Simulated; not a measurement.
# MgF2 (P4_2/mnm): As_Mg, q = +2, part 2 of 2

How does the lattice of MgF2 (P4_2/mnm) respond to As_Mg at charge +2, and which states lie at the filling edge? The model is a cell of 72 host atoms with 1 Mg taken out and 1 As put in.

Plane-wave PAW DFT, PBEsol; relaxation and single points of a defect supercell at fixed charge in a uniform background.

So far: Set-up; Relaxing the atoms, PBEsol.

**2. Relaxing the atoms, PBEsol (continued)**

Level of this step: plane-wave PAW DFT, PBEsol; relaxation of all atoms of a defect supercell at fixed charge in a uniform background; PAW set soft_1.

Step by step:

```
step  energy less that of the first step (eV)  largest force component (eV/Å)
   1                                   0.0000                          2.2027
   2                                  -0.8694                          1.5998
   3                                  -1.0845                          1.6352
   4                                  -2.1303                          0.2546
   5                                  -2.1597                          0.1114
   6                                  -2.1644                          0.0599
   7                                  -2.1651                          0.0281
   8                                  -2.1654                          0.0019
```

The atoms that moved most (Å, from the sites as typed, ahead of the random displacement, the mean shift of all atoms taken out):

```
atom      dx      dy      dz  length
 Mg7  -0.069  -0.069  -0.065   0.117
Mg67   0.069   0.068   0.065   0.117
Mg13  -0.068  -0.069   0.065   0.116
Mg61   0.068   0.068  -0.065   0.116
Mg25  -0.078   0.078   0.000   0.111
Mg31  -0.078   0.078  -0.001   0.110
Mg43   0.078  -0.078   0.001   0.110
Mg49   0.078  -0.078  -0.001   0.110
```

The largest force component ends at 0.0019 eV/Å, within the tolerance of 0.02 eV/Å. The energy fell by 2.17 eV, counted from the randomly displaced start.

Neighbours of As68 at the end:

```
atom  distance (Å)
 F15         1.897
 F71         1.897
 F28         1.911
 F34         1.911
 F54         1.911
 F48         1.912
Mg62         3.146
Mg56         3.146
```

**3. Single point**

Defect states can disperse in a cell of this size, so the energy is taken again at a 2×2×2 shifted mesh, on the relaxed structure. This run also reports how far each state near the gap is spread, and the spin density at the nuclei.

The sampling is now a 2×2×2 shifted mesh.

qp2_M1.point/input.yaml reads:

```yaml
crystal:
  checkpoint: "../qp2_M1.relax.run"
  host: checkpoint
total_charge: 2
basis:
  ecutwfc: 420
  xc_grid: 2
hamiltonian:
  xc: pbesol
  pseudopotentials: { kind: paw, paw: { folder: soft_1 }, xc_functional: pbe }
kpoints:
  mp_grid: { grid: [2, 2, 2], shift: [0.5, 0.5, 0.5] }
magnetization:
  spin_polarized: true
  initial_magnetization: 1
  spin_locking: { lock_magnetization: hard }
scf:
  occupations: { method: fermi_dirac, width: 0.01 }
  max_iter: 60
output:
  forces: true
  eigenvalues: true
  charged_corrections:
    epsilon: [2.03, 2.03, 2.06]
    static_epsilon: [5.73, 5.73, 4.84]
    defect_position: [0.5, 0.5, 0.666667]
  eigenstates: { localisation: true }
  populations: true
  efg: {}
checkpoint:
  read: "../qp2_M1.relax.run"
  write: "../qp2_M1.point.run"
  compress: false
  write_wavefunctions: false
  write_every: 100000
```

Command:

```console
> dft run input.yaml --threads 4 --pin off --max-ram 15073MiB --backend cpu --events-out ev --progress --plain --runs-dir out
```

Numbers of over 12 decimals in the logs are rounded to 6 here.

What it wrote:

```text
[...]
crystal.checkpoint: the structure is that of <dir>, a `relax` run, at its step 8: its result, under pbesol at a charge of 2 e; 72 atoms read, 0 with a starting moment; crystal.structure_sha256 for this input is
[...]
Crystal: 72 atoms, lattice volume = 791.292 Å³
Basis set: ecut = 420 eV, 15483 PW (Γ), exchange–correlation on 128×128×128 points (8 copies of the dense FFT grid, shifted against one another)
Bands: 362, of which v1, the nominal top of the filled ones, is band 290 counted from 1 (289 counted from 0)
Symmetry: 1 space group operations
[...]
k-points: 4 of 8 (time reversal used)
[...]
Stability of the state it starts from, as read at its close in the collinear treatment: not read negative (Ritz values of 1 − χ₀K, real part plus size of imaginary part, from 1.1 to 1.4, by its mixing steps under no symmetry); [...]
Starting moments: Σ|m| = 1 μB on 72 of 72 sites; this step starts from the density that it was given
[...]
iter 1 solved again at ethr=3.11e-8 eV; its pass at ethr=3.10e-3 eV (dr2=1.80e-4 eV) is discarded
[...]
SCF iter   4: F=-87335.077425 eV  HF=-87335.077425 eV  |F-HF|=1.41e-9  |Δ(HF+E_count)|=   1.15e-8  Δρ=6.76e-7 (↑6.76e-7 ↓4.79e-7)  dr2=4.61e-9  dr2_m=7.42e-10  M=1.000 μB ∫|m|=1.083 μB  ethr=1.60e-11  ⟨swp⟩=3.0  Hψ=6808  notcnv=0
SCF 1 converged in 4 iterations: F = -87335.077425 eV  dr2 = 4.61e-9
[...]
SCF converged after 4 iterations
Magnetization: 1.0000 μB (290.0000 up, 289.0000 down)
Absolute magnetization: 1.0605 μB (∫|ρ↑−ρ↓|, with the PAW one-centre terms)
[...]
Per-site moments (μB) at R_I (Å): [(7.921696445108509e-6, 0.819709), (3.1437040492763532e-6, 0.815804), (0.000395488, 0.810726), [... 69 left out ...]
Free energy (F): -87335.077425 eV
[...]
Internal energy: -87335.077425 eV  (E = F + TS)
E sigma→0 (E₀):  -87335.077425 eV
Fermi energy:    3.969090 (↑ 6.318282, ↓ 3.297763) eV
[...]
--- Forces (eV/Å), atoms counted from 1 ---
  atom   1  Mg    -0.00035791    -0.00016022     0.00053604
  atom   2  Mg     0.00099716    -0.00062289    -0.00022689
  [... 12 atoms left out ...]
  atom  15  F      0.00119147     0.00043033    -0.00029612
  [... 12 atoms left out ...]
  atom  28  F      0.00065760    -0.00013765     0.00025182
  [... 4 atoms left out ...]
  atom  33  F      0.00028725    -0.00003762    -0.00000555
  atom  34  F      0.00020543    -0.00030302    -0.00003593
  [... 13 atoms left out ...]
  atom  48  F     -0.00030620     0.00069198     0.00106774
  [... 5 atoms left out ...]
  atom  54  F      0.00005972    -0.00034496    -0.00011418
  [... 1 atom left out ...]
  atom  56  Mg     0.00004553     0.00023296    -0.00078926
  [... 5 atoms left out ...]
  atom  62  Mg    -0.00010273     0.00030804     0.00119228
  [... 5 atoms left out ...]
  atom  68  As     0.00006936    -0.00035050    -0.00025029
  [... 2 atoms left out ...]
  atom  71  F     -0.00083357    -0.00107366    -0.00016411
  [... 1 atom left out ...]
  max |Σ_I F_I| component: 9.18e-6 eV/Å
--- PAW observables at the nuclei: V_zz in 10²¹ V/m², potentials from the cell's mean, atoms counted from 1 ---
  [... 28 lines on atoms farther from the defect left out ...]
  atom  15  F  V_zz =   +15.041422   η = 0.3273   by run symmetry: allowed
            electrostatic potential = -733.686115 V   contact ρ = 3117.658971 e/Å³   contact ρ_s (e/Å³): all electrons +0.801306, valence +1.043193
  [... 24 lines on atoms farther from the defect left out ...]
  atom  28  F  V_zz =   +13.840177   η = 0.4955   by run symmetry: allowed
[...]
atom  33  F  V_zz =    -4.529391   η = 0.3042   by run symmetry: allowed
[...]
atom  34  F  V_zz =   +13.839401   η = 0.4955   by run symmetry: allowed
[...]
atom  48  F  V_zz =   +13.832974   η = 0.4960   by run symmetry: allowed
[...]
atom  54  F  V_zz =   +13.833007   η = 0.4959   by run symmetry: allowed
[...]
atom  56  Mg V_zz =    -1.209208   η = 0.7375   by run symmetry: allowed
[...]
atom  62  Mg V_zz =    -1.209705   η = 0.7372   by run symmetry: allowed
[...]
atom  68  As V_zz =    +2.213634   η = 0.0010   by run symmetry: allowed
[...]
atom  71  F  V_zz =   +15.037223   η = 0.3275   by run symmetry: allowed
[...]
F Makov-Payne    = n/a  (the rows are of the electrons' constant alone; dft place-levels tells what screens the charge)
[...]
--- Band table (eV; the first three rows and the last of 8) ---
[...]
[... further k-points left out ...]
--- Löwdin populations: 72 sites ---
  site symbol       q [e]    m [muB]
     0     Mg      8.3402    -0.0000
     1     Mg      8.3386    -0.0000
  [... 12 atoms left out ...]
    14      F      7.5131     0.0979
  [... 12 atoms left out ...]
    27      F      7.5176     0.0940
  [... 4 atoms left out ...]
    32      F      7.7735     0.0003
    33      F      7.5176     0.0940
  [... 13 atoms left out ...]
    47      F      7.5177     0.0941
  [... 5 atoms left out ...]
    53      F      7.5177     0.0940
  [... 1 atom left out ...]
    55     Mg      8.3383     0.0021
  [... 5 atoms left out ...]
    61     Mg      8.3383     0.0021
  [... 5 atoms left out ...]
    67     As     13.1926     0.3798
  [... 2 atoms left out ...]
    70      F      7.5132     0.0979
  [... 1 atom left out ...]
  spilling = 0.004228 (of n_electrons = 579.000000)
```

Wall time 1.9 min (4 threads of Intel Xeon Platinum 8259CL at 2.50GHz (Skylake/Cascade Lake), shared host); peak memory 5.5 GiB; 7 min of CPU time.

Under PBEsol at a 2×2×2 shifted mesh the largest force component on this structure is 0.00 eV/Å.

States next to the filling edge at the first k-point, on the run's own zero (eigenstates.tsv). The participation number counts the atoms that a state is spread over, of 72; bands count from 0.

```
spin  band  energy (eV)  occupation  participation  largest share on  share
down   283        2.104        1.00           23.5               F12   0.06
down   284        2.114        1.00           23.5               F24   0.10
down   285        2.170        1.00           32.2               F16   0.05
down   286        2.204        1.00           19.5                F6   0.08
down   287        2.226        1.00           18.0                F4   0.08
down   288        2.386        1.00           30.9               F24   0.05
down   289        4.207        0.00            6.5              As68   0.29
down   290        9.307        0.00            4.6              As68   0.42
down   291        9.767        0.00           18.7              As68   0.18
down   292       10.064        0.00            8.9              As68   0.29
down   293       10.416        0.00           12.3              As68   0.25
  up   284        2.112        1.00           23.3               F24   0.10
  up   285        2.168        1.00           32.1               F16   0.05
  up   286        2.203        1.00           19.4                F6   0.08
  up   287        2.223        1.00           17.9                F4   0.08
  up   288        2.384        1.00           30.8               F24   0.05
  up   289        3.733        1.00            6.7              As68   0.28
  up   290        8.911        0.00            4.3              As68   0.44
  up   291        9.549        0.00            7.3              As68   0.31
  up   292        9.812        0.00            7.9              As68   0.31
  up   293       10.235        0.00           26.1              As68   0.16
  up   294       11.267        0.00           56.6               F23   0.02
```

Under PBEsol at the first k-point of a 2×2×2 shifted mesh, the highest filled state is spin up, spread over 7 of 72 atoms, and the lowest empty one, 0.47 eV above it, is spin down, spread over 7 of 72 atoms.

Löwdin populations of the atoms near the centre, and their excess over far atoms of the same element, which can also hold differences between inequivalent host sites (the log counts sites from 0):

```
atom  distance from the centre (Å)  electrons  excess
As68                          0.01     13.193       -
 F71                          1.89      7.513  -0.260
 F15                          1.90      7.513  -0.260
 F28                          1.91      7.518  -0.255
 F48                          1.91      7.518  -0.255
 F34                          1.91      7.518  -0.255
 F54                          1.92      7.518  -0.255
Mg62                          3.14      8.338  -0.001
```

The largest moments in the atoms' spheres: As68 0.20, F71 0.10, F15 0.10, F48 0.10, F54 0.10, F28 0.10 μB.

Isotropic hyperfine couplings from the contact spin densities (Fermi contact term with core polarisation, no dipolar part), the largest:

```
atom  isotope  distance from the centre (Å)  contact spin density (e/Å³)  A (MHz)
As68     75As                          0.01                         71.1   8094.9
 F71      19F                          1.89                        0.802    499.9
 F15      19F                          1.90                        0.801    499.6
 F48      19F                          1.91                        0.728    453.8
 F54      19F                          1.92                        0.728    453.8
 F28      19F                          1.91                        0.727    453.5
 F34      19F                          1.91                        0.727    453.4
 F69      19F                          4.53                       0.0177     11.0
 F17      19F                          4.54                       0.0177     11.0
 F47      19F                          4.62                      0.00624      3.9
```

From the caveats of place-levels on the PBEsol run of this state at a 2×2×2 shifted mesh, each cut to its opening words:

- charge +2 (1 μB): it parts from the run at its places by a charge that spreads by about 2.2 Å along one vector (1.6 Å or more is wide), by its potential at epsilon [2.03, 2.03, [...]
- charge +2 (1 μB): its alignment with the host at atomic sites is doubtful: the mean over the far sites moves by +0.1263 eV from their farther parts to their nearer, more than [...]
- charge +2 (1 μB): its displacements don't fall off away from the defect: farther atoms stand 0.019 Å off the host's places
- charge +2 (1 μB): flagged: stability check not made

**4. Results**

```
charge                                                                 : +2
total moment                                                           : 1.00 μB, locked in the input
energy gained in the first finished relaxation of this state as set up : 2.17 eV, from the randomly displaced start
largest displacement from the ideal sites                              : 0.12 Å
neighbours of As68                                                     : F 1.90, F 1.90, F 1.91, F 1.91, F 1.91, F 1.91 Å
correction by place-levels, image charge and alignment (PBEsol)        : 1.80 eV
move of As68 off its site                                              : 0.00 Å
highest filled state at the first k-point                              : spin up, spread over 7 of 72 atoms
lowest empty state at the first k-point                                : 0.47 eV above it, spin down, spread over 7 of 72 atoms
largest moment in an atom's sphere                                     : 0.20 μB on As68
largest contact hyperfine coupling                                     : 8095 MHz (75As, As68)
```

What this shows: At charge +2 the cell relaxes by 2.17 eV from its start (a figure that depends in part on that start) in its first finished relaxation; after the last one (PBEsol) atoms stand up to 0.12 Å from the ideal sites; at the first k-point the highest filled state is spread over 7 of 72 atoms and the lowest empty one lies 0.47 eV above it. place-levels (PBEsol) holds charge +2 at 1 μB, and puts (+2/+1) at 0.21 eV above the valence top, with a gap of 6.89 eV. The energy fell by 2.165 eV from the randomly displaced start; against the sites as typed, Mg7 ends farthest off, by 0.12 Å, once the mean shift is taken out. Against a neutral run at the same places, place-levels reads the difference in charge as wide (2.20 Å where it is widest against the cell, wide from 1.59 Å); the carrier so read can be that of either run. Limits: PBEsol makes the gap too small and tends to spread out bound carriers.

[Logs are printed without paths, hosts, clocks, repeated set-up lines and the standing remarks that a program may print on its own settings, such as how far it seeks lower states.]

[Hosts, paths, dates, database ids (printed as entryN), source tags and the programs' standing remarks are cut or masked in the printed files.]

[A defect's name tells the site on which it was built; relaxed atoms can leave that site.]

[For some hosts the program warned that the k-mesh of the response run may be too coarse for force constants and the static dielectric constant; such warnings are not shown here.]
